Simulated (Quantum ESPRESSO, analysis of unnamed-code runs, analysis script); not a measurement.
Records of electronic-structure calculations.

**N_i in AlN (P6_3mc): levels at two cutoffs (Quantum ESPRESSO)**

The cell holds 73 atoms: 36 Al and 37 N. Cell: a = 9.345 Å, b = 9.345 Å, c = 9.978 Å, α = 90.0°, β = 90.0°, γ = 120.0°. It derives from AlN (space group P6_3mc). Nearest the centre at fractional (0.667, 0.667, 0.345): N73 at 1.31 Å, Al33 at 2.04 Å, Al65 at 2.04 Å, Al41 at 2.05 Å, N35 at 2.09 Å, N67 at 2.12 Å, Al58 at 2.38 Å, N60 at 2.38 Å.

| Property | Result |
| --- | --- |
| method | Quantum ESPRESSO plane-wave DFT, PBEsol, GBRV 1.5 PBEsol potentials; relaxation of all atoms of a defect supercell (and 2 further levels or steps) |
| program | Quantum ESPRESSO 7.5 and analysis script |
| settings of one run | k points one point (1/4, 1/4, 1/4), cutoff 544.228 eV, 151 bands, potential files N: n_pbesol_v1.2.uspp.F.UPF, Al: al_pbesol_v1.uspp.F.UPF, valence N: 5.0, Al: 3.0 e, potential kinds N: us, Al: us, pp set GBRV 1.5 PBEsol, ecut scale 0.9, twin task dl-c6b0ea3f8e1858cd, cell from relaxed with Quantum ESPRESSO at this level in an earlier run |
| cost | 12 runs, 46 min in all on 8 MPI ranks of Arm Neoverse V1, shared host (the runs of this entry) |
| notes | The program’s warnings: the system is metallic, specify occupations. Of the steps between neighbouring charges, (−1/−2) (4.99 eV) lies outside the gap. Where such a step puts a carrier into a host band, it costs more at these k-points than at the band edge (no band-filling term is applied), and its value means little; where the carrier stays bound, the too small gap or a large relaxation puts the step outside. At charge +1 filled and empty levels lie within 0.3 eV and only the state without spin was run, so a spin-aligned state could be lower. Keep in mind: one k-point off the zone centre stands for the whole zone; PBEsol makes the gap too small and tends to spread out bound carriers. |
| difference in the gap | 0.037 eV |
| largest difference in a level | 0.034 eV |
| largest difference in a formation energy | 0.077 eV |

The corrected levels differ by at most 0.034 eV, at (−1/−2), the gaps by 0.037 eV and the formation energies by 0.077 eV. The cutoff of 27 Ry gives (+1/0) at 0.86 and (0/−1) at 1.99 eV above the valence top, in a gap of 4.04 eV (charges −3 to +1 were run).

[Hosts, paths, dates, database ids (printed as entryN), source tags and the programs' standing remarks are cut or masked in the printed files.]
